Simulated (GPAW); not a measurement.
The O K edge of atom 3 in KBiO3 (Pm-3m), with 2 Bi at 2.14 Å (linear, site symmetry 4/mmm), was computed in 2 ways: excited-electron core hole (neutral cell) and no core hole. Program and functional: GPAW, LDA, without spin-orbit coupling, Gaussian full width 0.9 eV up to 4 eV, rising linearly to 3.5 eV at 25 eV; cells of 5 and 20 atoms (the run without a hole in the smaller).

Each run is counted from its own lowest empty level or Fermi level and scaled to a mean of 1 over its first 20 eV.

```csv
E (eV),run 1,run 2
-2.0,0.00,0.00
-1.0,0.00,0.01
0.0,0.32,0.58
1.0,1.27,0.85
2.0,0.59,1.39
3.0,0.20,0.83
4.0,0.04,0.11
5.0,0.39,0.07
6.0,2.17,0.66
7.0,2.45,1.61
8.0,2.48,1.92
9.0,2.04,2.67
10.0,1.22,2.16
11.0,1.01,1.61
12.0,0.81,1.13
13.0,0.61,0.91
14.0,0.32,0.56
15.0,0.31,0.29
16.0,0.54,0.34
17.0,0.81,0.52
18.0,1.00,0.71
19.0,1.06,0.89
20.0,0.94,0.92
21.0,0.72,0.75
22.0,0.63,0.57
23.0,0.68,0.51
24.0,0.78,0.53
25.0,0.94,0.59
26.0,1.17,0.70
27.0,1.37,0.86
28.0,1.50,1.01
29.0,1.53,1.11
30.0,1.47,1.16
31.0,1.32,1.18
32.0,1.15,1.14
```

**Question.** Which run is which?

Run 1: excited-electron core hole (neutral cell) (area from −2 to 6 eV 3.7, main maxima 1.0 eV (1.27), 6.5 eV (2.69), 8.3 eV (2.53) and 18.9 eV (1.06)). Run 2: no core hole (area from −2 to 6 eV 4.0, main maxima 1.9 eV (1.41), 9.2 eV (2.70) and 19.6 eV (0.93)). With each curve scaled to its own mean, the area from −2 to 6 eV with the hole is 3.7 against 4.0, and the centre of weight from −1 to 20 eV moves by +0.2 eV (first and strongest maxima below 20 eV: 1.9 eV (1.41), 9.2 eV (2.70) and 19.6 eV (0.93) without the hole, 1.0 eV (1.27), 6.5 eV (2.69) and 8.3 eV (2.53) with it); the shape changes all the same, by 46 % r.m.s.

What the underlying runs cost (GPAW, LDA, KBiO3, cutoff 500 eV), all on 4 MPI ranks of Arm Neoverse V2, shared host:

| run | atoms | k-mesh | spectrum's k-mesh | empty bands | core hole | wall time |
| --- | --- | --- | --- | --- | --- | --- |
| SCF | 5 | 6×6×6 | – | – | – | 12 s |
| core-level spectrum | 5 | 8×8×8 | 7×7×7 | 50 | – | 36 s |
| core-level spectrum | 20 | 4×4×4 | 5×5×5 | 189 | XCH | 12 min |

[Banner, clock and machine lines of the logs are left out without a mark of their own.]

[Logs are printed without paths, hosts, clocks, repeated set-up lines and the standing remarks that a program may print on its own settings, such as how far it seeks lower states.]

[Hosts, paths, dates, database ids (printed as entryN), source tags and the programs' standing remarks are cut or masked in the printed files.]

[Lists of maxima count a maximum above −3 eV only where it reaches 4 % of the highest in the window and stands out from its surroundings by 2 % of it (1.5 % where it reaches 55 %); shoulders and weaker maxima are passed over, and of the rest the first, up to two pre-edge ones and the few strongest are named.]
